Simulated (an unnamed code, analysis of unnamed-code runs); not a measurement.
# Migration in Li5SbO5 (C2/m): V_Li hop (2.7 Å), charge −1

Aim: the barrier of one jump in Li5SbO5 (C2/m) at charge −1: V_Li hop (2.7 Å). The model is a cell of 44 host atoms with 1 Li taken out; Li is the atom that moves.

Main program and level: unnamed code; plane-wave PAW DFT, PBEsol; nudged elastic band between two relaxed defect structures at fixed charge in a uniform background.

**1. Set-up**

The cell holds 43 atoms: 19 Li, 4 Sb and 20 O. Cell: a = 7.062 Å, b = 9.527 Å, c = 10.478 Å, α = 41.0°, β = 91.5°, γ = 76.7°. It derives from Li5SbO5 (space group C2/m). Nearest the centre at fractional (0.700, 0.401, 0.300): Li18 at 1.37 Å, O42 at 1.42 Å, O30 at 1.83 Å, Li15 at 2.26 Å, Li12 at 2.26 Å, O36 at 2.48 Å, O39 at 2.48 Å, O27 at 2.52 Å. The cell carries charge −1.

The cell's shortest repeat is 7.1 Å.

**2. Relaxation of the start point, charge −1**

A barrier is counted from a minimum, so both ends are relaxed first. Small random displacements break the symmetry of the ideal sites, so that the defect can distort if it gains by it. The charge of −1 is set by the electron count, and a uniform background keeps the cell neutral.

Input file qm1.start/input.yaml:

```yaml
crystal:
  lattice:
    - [-1.88092548, 4.02857629, 5.48682517]
    - [7.79159554, 0.0, 5.48255517]
    - [9.67252101, 4.02857629, -0.00426999]
  atoms:
    - { symbol: Li, position: [0.18438463, 0.47270795, 0.31561537] }
    - { symbol: Li, position: [0.18438463, 0.47270795, 0.81561537] }
    - { symbol: Li, position: [0.68438463, 0.97270795, 0.31561537] }
    - { symbol: Li, position: [0.68438463, 0.97270795, 0.81561537] }
    - { symbol: Li, position: [0.25, 0.25, 0.25] }
    - { symbol: Li, position: [0.25, 0.25, 0.75] }
    - { symbol: Li, position: [0.75, 0.75, 0.25] }
    - { symbol: Li, position: [0.75, 0.75, 0.75] }
    - { symbol: Li, position: [0.08574006, 0.77428776, 0.41425994] }
    - { symbol: Li, position: [0.08574006, 0.77428776, 0.91425994] }
    - { symbol: Li, position: [0.58574006, 0.27428776, 0.91425994] }
    - { symbol: Li, position: [0.41425994, 0.72571224, 0.08574006] }
    - { symbol: Li, position: [0.41425994, 0.72571224, 0.58574006] }
    - { symbol: Li, position: [0.91425994, 0.22571224, 0.08574006] }
    - { symbol: Li, position: [0.91425994, 0.22571224, 0.58574006] }
    - { symbol: Li, position: [0.31561537, 0.02729205, 0.18438463] }
    - { symbol: Li, position: [0.31561537, 0.02729205, 0.68438463] }
    - { symbol: Li, position: [0.81561537, 0.52729205, 0.18438463] }
    - { symbol: Li, position: [0.81561537, 0.52729205, 0.68438463] }
    - { symbol: Sb, position: [0.0, 0.0, 0.0] }
    - { symbol: Sb, position: [0.0, 0.0, 0.5] }
    - { symbol: Sb, position: [0.5, 0.5, 0.0] }
    - { symbol: Sb, position: [0.5, 0.5, 0.5] }
    - { symbol: O, position: [0.34036769, 0.48539448, 0.15963231] }
    - { symbol: O, position: [0.34036769, 0.48539448, 0.65963231] }
    - { symbol: O, position: [0.84036769, 0.98539448, 0.15963231] }
    - { symbol: O, position: [0.84036769, 0.98539448, 0.65963231] }
    - { symbol: O, position: [0.25, 0.75, 0.25] }
    - { symbol: O, position: [0.25, 0.75, 0.75] }
    - { symbol: O, position: [0.75, 0.25, 0.25] }
    - { symbol: O, position: [0.75, 0.25, 0.75] }
    - { symbol: O, position: [0.41968604, 0.26177547, 0.08031396] }
    - { symbol: O, position: [0.41968604, 0.26177547, 0.58031396] }
    - { symbol: O, position: [0.91968604, 0.76177547, 0.08031396] }
    - { symbol: O, position: [0.91968604, 0.76177547, 0.58031396] }
    - { symbol: O, position: [0.08031396, 0.23822453, 0.41968604] }
    - { symbol: O, position: [0.08031396, 0.23822453, 0.91968604] }
    - { symbol: O, position: [0.58031396, 0.73822453, 0.41968604] }
    - { symbol: O, position: [0.58031396, 0.73822453, 0.91968604] }
    - { symbol: O, position: [0.15963231, 0.01460552, 0.34036769] }
    - { symbol: O, position: [0.15963231, 0.01460552, 0.84036769] }
    - { symbol: O, position: [0.65963231, 0.51460552, 0.34036769] }
    - { symbol: O, position: [0.65963231, 0.51460552, 0.84036769] }
total_charge: -1
basis:
  ecutwfc: 420
  xc_grid: 2
hamiltonian:
  xc: pbesol
kpoints:
  mp_grid: { grid: [1, 1, 1], shift: [0.25, 0.25, 0.25] }
scf:
  occupations: { method: fixed }
  max_iter: 60
output:
  forces: true
relax:
  f_tol: 0.02
  max_steps: 70
  random_displacement: { amplitude: 0.03, seed: 7744 }
```

On the command line:

```console
$ dft run input.yaml --threads 4 --pin off --max-ram 7536MiB --backend cpu --events-out ev --progress --plain --runs-dir out
```

Numbers of over 12 decimals in the logs are rounded to 6 here.

Output:

```text
[... repeated set-up lines and file paths are left out, and long positions are rounded to six places ...]
The last accepted step is kept in <dir> (removed where the run ends without a failure and the disk answers)
Engine: dft, aarch64-unknown-linux-gnu
Pseudopotentials: kind: paw
Pseudopotential: Li, paw, valence charge 3, recommended cutoff 420 eV (normal), Li.paw
Pseudopotential: Sb, paw, valence charge 15, recommended cutoff 420 eV (normal), Sb.paw
Pseudopotential: O, paw, valence charge 6, recommended cutoff 420 eV (normal), O.paw
Functional definition: PBEsol
  exchange = pbesol_x
  correlation = pbesol_c
Crystal: 43 atoms, lattice volume = 427.540 Å³
Basis set: ecut = 420 eV, 8367 PW (Γ), exchange–correlation on 96×128×144 points (8 copies of the dense FFT grid, shifted against one another)
Bands: 162, of which v1, the nominal top of the filled ones, is band 119 counted from 1 (118 counted from 0)
Symmetry: 1 space group operations
k-points: 1
Non-local potential: Li, projectors of the file, l = 0: 3, l = 1: 2, l = 2: 1
Non-local potential: Sb, projectors of the file, l = 0: 2, l = 1: 2, l = 2: 2, l = 3: 2
Non-local potential: O, projectors of the file, l = 0: 2, l = 1: 2, l = 2: 1
PAW form: soft (Blöchl's): semilocal exchange-correlation on the pseudo side does not see the compensation charge
PAW frozen core: Sb, regenerated for the run's functional, and the local potential with it (the file was generated under x = pbe(κ = 0.804, μ = 0.219515), c = pbe(β = 0.066725))
PAW frozen core: O, regenerated for the run's functional, and the local potential with it (the file was generated under x = pbe(κ = 0.804, μ = 0.219515), c = pbe(β = 0.066725))
PAW one-centre angular grid: Li, 110 points (default); XC on 64 Gauss nodes
PAW one-centre angular grid: Sb, 590 points (default); XC on 64 Gauss nodes
PAW one-centre angular grid: O, 110 points (default); XC on 64 Gauss nodes
Initial density: superposition of atomic densities (neutral atoms scaled as one to the charged cell's electrons: chi_scale 0, normalization atom), corrected by the library's trained network
Initial wavefunctions: pseudopotential atomic-orbital guess
Functional: x = pbesol(κ = 0.804, μ = 0.123457), c = pbesol(β = 0.046)
SCF iter   1: F=—  HF=-40729.760203 eV  |F-HF|=—  |Δ(HF+E_count)|=         —  Δρ=2.00e-2  dr2=1.32e0  ethr=1.77e-3  ⟨swp⟩=4.0  Hψ=546  notcnv=0  defer=40
preconditioner: auto → Resta (q_TF=auto, 2.475 Å⁻¹)  ε∞=3.3  [insulator: Δε(μ)=3.360 eV  Ē_g=14.954 eV  n_scr=106 (ndim 8)  ℏωp=22.7 eV  f_vac=0.094  ε∞_Penn≈3.3]
SCF iter   2: F=—  HF=-40729.354049 eV  |F-HF|=—  |Δ(HF+E_count)|=   4.06e-1  Δρ=4.34e-3  dr2=7.72e-2  ethr=5.53e-4  ⟨swp⟩=2.0  Hψ=224  notcnv=0  defer=41
SCF iter   3: F=—  HF=-40729.333666 eV  |F-HF|=—  |Δ(HF+E_count)|=   2.04e-2  Δρ=1.93e-3  dr2=1.77e-2  ethr=3.25e-5  ⟨swp⟩=2.0  Hψ=229  notcnv=0  defer=30
automatic band count: iteration 3 solves 151 bands in place of 162: the levels show a gap, and the empty bands left out lie too high to hold charge; the band table lists the bands solved (type scf.n_extra_bands for more)
SCF iter   4: F=—  HF=-40729.329616 eV  |F-HF|=—  |Δ(HF+E_count)|=   4.05e-3  Δρ=5.45e-4  dr2=1.63e-3  ethr=7.46e-6  ⟨swp⟩=2.0  Hψ=227  notcnv=0  defer=30
SCF iter   5: F=—  HF=-40729.329991 eV  |F-HF|=—  |Δ(HF+E_count)|=   3.76e-4  Δρ=4.70e-4  dr2=8.92e-4  ethr=6.87e-7  ⟨swp⟩=2.0  Hψ=209  notcnv=0  defer=30
SCF iter   6: F=—  HF=-40729.329921 eV  |F-HF|=—  |Δ(HF+E_count)|=   7.07e-5  Δρ=1.05e-4  dr2=7.62e-5  ethr=3.75e-7  ⟨swp⟩=2.0  Hψ=206  notcnv=0  defer=30
SCF iter   7: F=—  HF=-40729.330021 eV  |F-HF|=—  |Δ(HF+E_count)|=   1.01e-4  Δρ=4.81e-5  dr2=1.03e-5  ethr=3.20e-8  ⟨swp⟩=2.0  Hψ=191  notcnv=0  defer=30
SCF iter   8: F=-40729.330028 eV  HF=-40729.330030 eV  |F-HF|=1.72e-6  |Δ(HF+E_count)|=   8.44e-6  Δρ=3.53e-5  dr2=4.67e-6  ethr=4.20e-9  ⟨swp⟩=4.0  Hψ=411  notcnv=0
SCF 1 converged in 8 iterations: F = -40729.330028 eV  dr2 = 4.67e-6
  greatest PAW one-centre occupation: 1.000 electrons in one spin orbital (limit 2), on the Li atom at site 5 (counted from 0), in its partial waves of l = 0
relax step   1: F+E_penalty+E_count = -40729.33002788 eV  Δ(F+E_penalty+E_count) = +0.000e0 eV  max|allowed force component| = 2.444e0 eV/Å  Δτ_max = 0.0000 Å  (8 SCF iters, dr2 threshold 1.00e-5 eV, accepted)
[... the SCF cycles and remarks between the steps are left out from here to the last step ...]
relax step   2: F+E_penalty+E_count = -40730.03566391 eV  Δ(F+E_penalty+E_count) = -7.056e-1 eV  max|allowed force component| = 3.919e-1 eV/Å  Δτ_max = 0.1284 Å  (6 SCF iters, dr2 threshold 1.00e-4 eV, accepted)
relax step   3: F+E_penalty+E_count = -40730.06589031 eV  Δ(F+E_penalty+E_count) = -3.023e-2 eV  max|allowed force component| = 7.598e-1 eV/Å  Δτ_max = 0.2000 Å  (7 SCF iters, dr2 threshold 9.60e-6 eV, accepted)
relax step   4: F+E_penalty+E_count = -40730.16334057 eV  Δ(F+E_penalty+E_count) = -9.745e-2 eV  max|allowed force component| = 2.006e-1 eV/Å  Δτ_max = 0.2000 Å  (6 SCF iters, dr2 threshold 3.61e-5 eV, accepted)
relax step   5: F+E_penalty+E_count = -40730.17873348 eV  Δ(F+E_penalty+E_count) = -1.539e-2 eV  max|allowed force component| = 1.057e-1 eV/Å  Δτ_max = 0.2000 Å  (7 SCF iters, dr2 threshold 2.81e-6 eV, accepted)
relax step   6: F+E_penalty+E_count = -40730.19639983 eV  Δ(F+E_penalty+E_count) = -1.767e-2 eV  max|allowed force component| = 5.547e-2 eV/Å  Δτ_max = 0.1329 Å  (7 SCF iters, dr2 threshold 7.78e-7 eV, accepted)
relax step   7: F+E_penalty+E_count = -40730.19746966 eV  Δ(F+E_penalty+E_count) = -1.070e-3 eV  max|allowed force component| = 3.643e-2 eV/Å  Δτ_max = 0.0490 Å  (7 SCF iters, dr2 threshold 8.48e-7 eV, accepted)
SCF iter   1: F=—  HF=-40730.199141 eV  |F-HF|=—  |Δ(HF+E_count)|=         —  Δρ=1.13e-3  dr2=2.99e-3  ethr=1.26e-5  ⟨swp⟩=3.0  Hψ=251  notcnv=0  defer=30
automatic band count: iteration 1 solves 151 bands in place of 162: the levels show a gap, and the empty bands left out lie too high to hold charge; the band table lists the bands solved (type scf.n_extra_bands for more)
SCF iter   2: F=—  HF=-40730.198889 eV  |F-HF|=—  |Δ(HF+E_count)|=   2.52e-4  Δρ=6.16e-4  dr2=1.02e-3  ethr=1.26e-6  ⟨swp⟩=1.0  Hψ=159  notcnv=0  defer=30
SCF iter   3: F=—  HF=-40730.198824 eV  |F-HF|=—  |Δ(HF+E_count)|=   6.53e-5  Δρ=2.37e-4  dr2=2.01e-4  ethr=4.27e-7  ⟨swp⟩=2.0  Hψ=183  notcnv=0  defer=24
SCF iter   4: F=—  HF=-40730.198793 eV  |F-HF|=—  |Δ(HF+E_count)|=   3.10e-5  Δρ=5.68e-5  dr2=9.00e-6  ethr=8.46e-8  ⟨swp⟩=2.0  Hψ=198  notcnv=0  defer=24
SCF iter   5: F=—  HF=-40730.198866 eV  |F-HF|=—  |Δ(HF+E_count)|=   7.27e-5  Δρ=2.11e-5  dr2=1.55e-6  ethr=3.78e-9  ⟨swp⟩=2.0  Hψ=206  notcnv=0  defer=24
SCF iter   6: F=—  HF=-40730.198866 eV  |F-HF|=—  |Δ(HF+E_count)|=   3.88e-7  Δρ=1.05e-5  dr2=3.88e-7  ethr=6.50e-10  ⟨swp⟩=3.0  Hψ=205  notcnv=0  defer=24
SCF iter   7: F=-40730.198866 eV  HF=-40730.198866 eV  |F-HF|=3.02e-8  |Δ(HF+E_count)|=   2.17e-8  Δρ=2.41e-6  dr2=2.36e-8  ethr=4.20e-11  ⟨swp⟩=4.0  Hψ=459  notcnv=0
SCF 8 converged in 7 iterations: F = -40730.198866 eV  dr2 = 2.36e-8
relax step   8: F+E_penalty+E_count = -40730.19886628 eV  Δ(F+E_penalty+E_count) = -1.397e-3 eV  max|allowed force component| = 5.938e-3 eV/Å  Δτ_max = 0.0193 Å  (7 SCF iters, accepted)
SCF converged after 7 iterations
Free energy (F): -40730.198866 eV
Harris-Foulkes:  -40730.198866 eV  (|F-HF|=3.02e-8)
Internal energy: -40730.198866 eV  (E = F + TS)
E sigma→0 (E₀):  -40730.198866 eV
Fermi energy:    4.769557 eV
--- Per-component energies (eV) ---
  E_band       = -2506.423816
  E_kinetic    = 4805.074570
  E_local      = -18213.007791  (includes V_loc(G=0)·N_el)
  E_nonlocal   = 1836.124506
  E_hartree    = 7301.862713
  E_xc         = -2236.682537
  E_vxc        = -2556.599632  (∫ρ·V_xc dr)
  E_paw        = -21460.874382  (= ΣΔE_a)
  E_vpaw       = -2981.789531  (= ΣTr[D̂ρ^β])
  E_aug_tail   = 0.049266  (compensation charges beyond the density's cutoff)
  E_ewald      = -12764.778397
  E_core_change = 2.033186  (= ΣΔE_core)
  E_smearing   = -0.000000  (= −TS)
  E_closure    = -0.000000  (closes the sum)
  E_deformation_potential = -16.097534  (in the stress; not in F)
  Σ components = -40730.198866   (vs F -40730.198866, Δ=0.00e0)
--- Forces (eV/Å), atoms counted from 1 ---
  atom   1  Li    -0.00065225    -0.00112969     0.00155263
  atom   2  Li     0.00018669     0.00168521     0.00001114
  [... 9 atoms left out ...]
  atom  12  Li     0.00051004    -0.00072610     0.00094474
  [... 2 atoms left out ...]
  atom  15  Li     0.00116887    -0.00340379     0.00137647
  [... 2 atoms left out ...]
  atom  18  Li     0.00034242    -0.00249434     0.00051984
  [... 2 atoms left out ...]
  atom  21  Sb    -0.00527576     0.00119432     0.00060917
  [... 2 atoms left out ...]
  atom  24  O     -0.00508226     0.00135234     0.00016248
  [... 2 atoms left out ...]
  atom  27  O      0.00290219     0.00169868     0.00268930
  [... 2 atoms left out ...]
  atom  30  O     -0.00014385     0.00238664    -0.00044569
  [... 5 atoms left out ...]
  atom  36  O     -0.00000837     0.00089772    -0.00199020
  [... 2 atoms left out ...]
  atom  39  O      0.00219565     0.00074304    -0.00499332
  [... 2 atoms left out ...]
  atom  42  O     -0.00490200     0.00095885     0.00134883
  [... 1 atom left out ...]
  max |Σ_I F_I| component: 4.66e-5 eV/Å
--- Relaxed structure (8 steps of the walk, 8 accepted, 0 SCFs on fresh bases) ---
  F+E_penalty+E_count = -40730.19886628 eV   max|allowed force component| = 5.938e-3 eV/Å
  atoms:
    - { symbol: Li, position: [0.195677, 0.455127, 0.321391] }
    - { symbol: Li, position: [0.185243, 0.467617, 0.814302] }
    [... 9 atoms left out ...]
    - { symbol: Li, position: [0.422405, 0.707878, 0.099611] }
    [... 2 atoms left out ...]
    - { symbol: Li, position: [0.901199, 0.223295, 0.580989] }
    [... 2 atoms left out ...]
    - { symbol: Li, position: [0.813964, 0.532486, 0.188661] }
    [... 2 atoms left out ...]
    - { symbol: Sb, position: [-0.001541, -0.000435, 0.500393] }
    [... 2 atoms left out ...]
    - { symbol: O, position: [0.321074, 0.500601, 0.139091] }
    [... 2 atoms left out ...]
    - { symbol: O, position: [0.861109, 0.958612, 0.681348] }
    [... 2 atoms left out ...]
    - { symbol: O, position: [0.751440, 0.227411, 0.249178] }
    [... 5 atoms left out ...]
    - { symbol: O, position: [0.068273, 0.245635, 0.412224] }
    [... 2 atoms left out ...]
    - { symbol: O, position: [0.589304, 0.727783, 0.932371] }
    [... 2 atoms left out ...]
    - { symbol: O, position: [0.664738, 0.520845, 0.342981] }
    [... 1 atom left out ...]
```

Run time: 22 s. Hardware: 4 threads of Arm Neoverse V1, shared host; peak memory 0.71 GiB.

The steps of the relaxation:

| step | energy less that of the first step (eV) | largest force component (eV/Å) |
| --- | --- | --- |
| 1 | 0.0000 | 2.4436 |
| 2 | -0.7056 | 0.3919 |
| 3 | -0.7359 | 0.7598 |
| 4 | -0.8333 | 0.2006 |
| 5 | -0.8487 | 0.1057 |
| 6 | -0.8664 | 0.0555 |
| 7 | -0.8674 | 0.0364 |
| 8 | -0.8688 | 0.0059 |

The atoms that moved most (Å, from the sites as typed, ahead of the random displacement, the mean shift of all atoms taken out):

| atom | dx | dy | dz | length |
| --- | --- | --- | --- | --- |
| O29 | -0.082 | 0.002 | 0.239 | 0.252 |
| O30 | -0.185 | 0.000 | -0.115 | 0.217 |
| O28 | 0.062 | -0.001 | 0.200 | 0.209 |
| O31 | -0.040 | 0.001 | -0.203 | 0.207 |
| O27 | -0.036 | 0.169 | -0.032 | 0.175 |
| O24 | -0.042 | -0.163 | -0.021 | 0.170 |
| O33 | 0.117 | -0.101 | -0.057 | 0.164 |
| Li4 | -0.037 | -0.136 | 0.037 | 0.146 |

Neighbours of Li18 at the end:

| atom | distance (Å) |
| --- | --- |
| O42 | 1.900 |
| O34 | 1.930 |
| O36 | 2.010 |
| O39 | 2.016 |
| Li12 | 2.588 |
| Li15 | 2.590 |
| Li7 | 2.595 |
| O30 | 2.620 |
| Li1 | 2.662 |

Numbers from this step:

* free energy: -40730.1989 eV
* largest move from the ideal geometry of this structure, a common shift of the far atoms taken out: 0.2415 Å

The relaxation gained 0.869 eV and ended with a largest force component of 0.0059 eV/Å.

**3. Relaxation of the end point, charge −1**

The end point is relaxed in the same cell and settings, so that the two energies compare.

Input file qm1.end/input.yaml:

```yaml
crystal:
  lattice:
    - [-1.88092548, 4.02857629, 5.48682517]
    - [7.79159554, 0.0, 5.48255517]
    - [9.67252101, 4.02857629, -0.00426999]
  atoms:
    - { symbol: Li, position: [0.18438463, 0.47270795, 0.31561537] }
    - { symbol: Li, position: [0.18438463, 0.47270795, 0.81561537] }
[... 4 atom lines left out ...]
    - { symbol: Li, position: [0.75, 0.75, 0.25] }
[... 4 atom lines left out ...]
    - { symbol: Li, position: [0.41425994, 0.72571224, 0.08574006] }
[... 2 atom lines left out ...]
    - { symbol: Li, position: [0.91425994, 0.22571224, 0.58574006] }
[... 2 atom lines left out ...]
    - { symbol: Li, position: [0.585187, 0.274167, 0.414813] }
[... 2 atom lines left out ...]
    - { symbol: Sb, position: [0.0, 0.0, 0.5] }
    - { symbol: Sb, position: [0.5, 0.5, 0.0] }
[... 1 atom line left out ...]
    - { symbol: O, position: [0.34036769, 0.48539448, 0.15963231] }
[... 2 atom lines left out ...]
    - { symbol: O, position: [0.84036769, 0.98539448, 0.65963231] }
[... 2 atom lines left out ...]
    - { symbol: O, position: [0.75, 0.25, 0.25] }
[... 5 atom lines left out ...]
    - { symbol: O, position: [0.08031396, 0.23822453, 0.41968604] }
[... 2 atom lines left out ...]
    - { symbol: O, position: [0.58031396, 0.73822453, 0.91968604] }
[... 2 atom lines left out ...]
    - { symbol: O, position: [0.65963231, 0.51460552, 0.34036769] }
    - { symbol: O, position: [0.65963231, 0.51460552, 0.84036769] }
total_charge: -1
basis:
  ecutwfc: 420
  xc_grid: 2
hamiltonian:
  xc: pbesol
kpoints:
  mp_grid: { grid: [1, 1, 1], shift: [0.25, 0.25, 0.25] }
scf:
  occupations: { method: fixed }
  max_iter: 60
output:
  forces: true
relax:
  f_tol: 0.02
  max_steps: 70
  random_displacement: { amplitude: 0.03, seed: 7744 }
```

Output:

```text
[...]
Crystal: 43 atoms, lattice volume = 427.540 Å³
Basis set: ecut = 420 eV, 8367 PW (Γ), exchange–correlation on 96×128×144 points (8 copies of the dense FFT grid, shifted against one another)
Bands: 162, of which v1, the nominal top of the filled ones, is band 119 counted from 1 (118 counted from 0)
Symmetry: 1 space group operations
k-points: 1
[...]
SCF iter   1: F=—  HF=-40729.659377 eV  |F-HF|=—  |Δ(HF+E_count)|=         —  Δρ=1.99e-2  dr2=1.30e0  ethr=1.77e-3  ⟨swp⟩=4.0  Hψ=548  notcnv=0  defer=41
[...]
SCF iter   8: F=-40729.234351 eV  HF=-40729.234348 eV  |F-HF|=2.51e-6  |Δ(HF+E_count)|=   3.68e-6  Δρ=2.62e-5  dr2=2.90e-6  ethr=4.20e-9  ⟨swp⟩=4.0  Hψ=418  notcnv=0
SCF 1 converged in 8 iterations: F = -40729.234351 eV  dr2 = 2.90e-6
[...]
F+E_penalty+E_count = -40729.99339946 eV   max|allowed force component| = 1.868e-2 eV/Å
  atoms:
    - { symbol: Li, position: [0.170052, 0.471780, 0.307215] }
    - { symbol: Li, position: [0.183768, 0.476289, 0.817124] }
[...]
- { symbol: Li, position: [0.429634, 0.721102, 0.085498] }
[...]
- { symbol: Li, position: [0.914889, 0.235880, 0.570493] }
[...]
- { symbol: Li, position: [0.588886, 0.281738, 0.411639] }
[...]
- { symbol: Sb, position: [-0.000608, -0.001710, 0.500924] }
[...]
- { symbol: O, position: [0.344546, 0.483712, 0.163126] }
[...]
- { symbol: O, position: [0.836985, 0.991475, 0.655480] }
    [... 2 atoms left out ...]
    - { symbol: O, position: [0.751393, 0.239597, 0.249146] }
    [... 5 atoms left out ...]
    - { symbol: O, position: [0.106602, 0.208946, 0.442338] }
    [... 2 atoms left out ...]
    - { symbol: O, position: [0.558765, 0.756917, 0.894413] }
    [... 2 atoms left out ...]
    - { symbol: O, position: [0.658185, 0.516830, 0.342641] }
    [... 1 atom left out ...]
[key lines of the parts left out:]
SCF converged after 7 iterations
Free energy (F): -40729.993399 eV
Fermi energy:    4.848253 eV
```

Run time: 18 s. Hardware: 4 threads; peak memory 0.71 GiB; 65 s of CPU time.

Step by step:

| step | energy less that of the first step (eV) | largest force component (eV/Å) |
| --- | --- | --- |
| 1 | 0.0000 | 1.6031 |
| 2 | -0.5460 | 0.4285 |
| 3 | -0.6044 | 0.3273 |
| 4 | -0.7495 | 0.0778 |
| 5 | -0.7575 | 0.0510 |
| 6 | -0.7590 | 0.0187 |

The atoms that moved most (Å, from the sites as typed, ahead of the random displacement, the mean shift of all atoms taken out):

| atom | dx | dy | dz | length |
| --- | --- | --- | --- | --- |
| O29 | -0.045 | 0.000 | -0.249 | 0.253 |
| O36 | -0.057 | 0.195 | -0.015 | 0.203 |
| Li7 | -0.197 | 0.002 | 0.030 | 0.200 |
| O39 | -0.056 | -0.191 | -0.014 | 0.200 |
| Li1 | -0.060 | -0.094 | -0.083 | 0.139 |
| Li4 | -0.055 | 0.098 | -0.079 | 0.138 |
| Li15 | -0.067 | -0.061 | 0.060 | 0.109 |
| O28 | 0.084 | -0.002 | 0.070 | 0.109 |

Neighbours of Li18 at the end:

| atom | distance (Å) |
| --- | --- |
| O42 | 1.964 |
| O27 | 2.029 |
| O24 | 2.033 |
| O33 | 2.098 |
| O30 | 2.303 |
| Li15 | 2.549 |
| Li12 | 2.551 |
| Li1 | 2.758 |
| Li4 | 2.762 |

This step gave:

- free energy: -40729.9934 eV
- largest move from the ideal geometry of this structure, a common shift of the far atoms taken out: 0.2478 Å

The relaxation gained 0.759 eV and ended with a largest force component of 0.019 eV/Å. The end lies 0.205 eV above the start.

(Part 1 of 3 ends here.)

[Logs are printed without paths, hosts, clocks, repeated set-up lines and the standing remarks that a program may print on its own settings, such as how far it seeks lower states.]

[Hosts, paths, dates, database ids (printed as entryN), source tags and the programs' standing remarks are cut or masked in the printed files.]
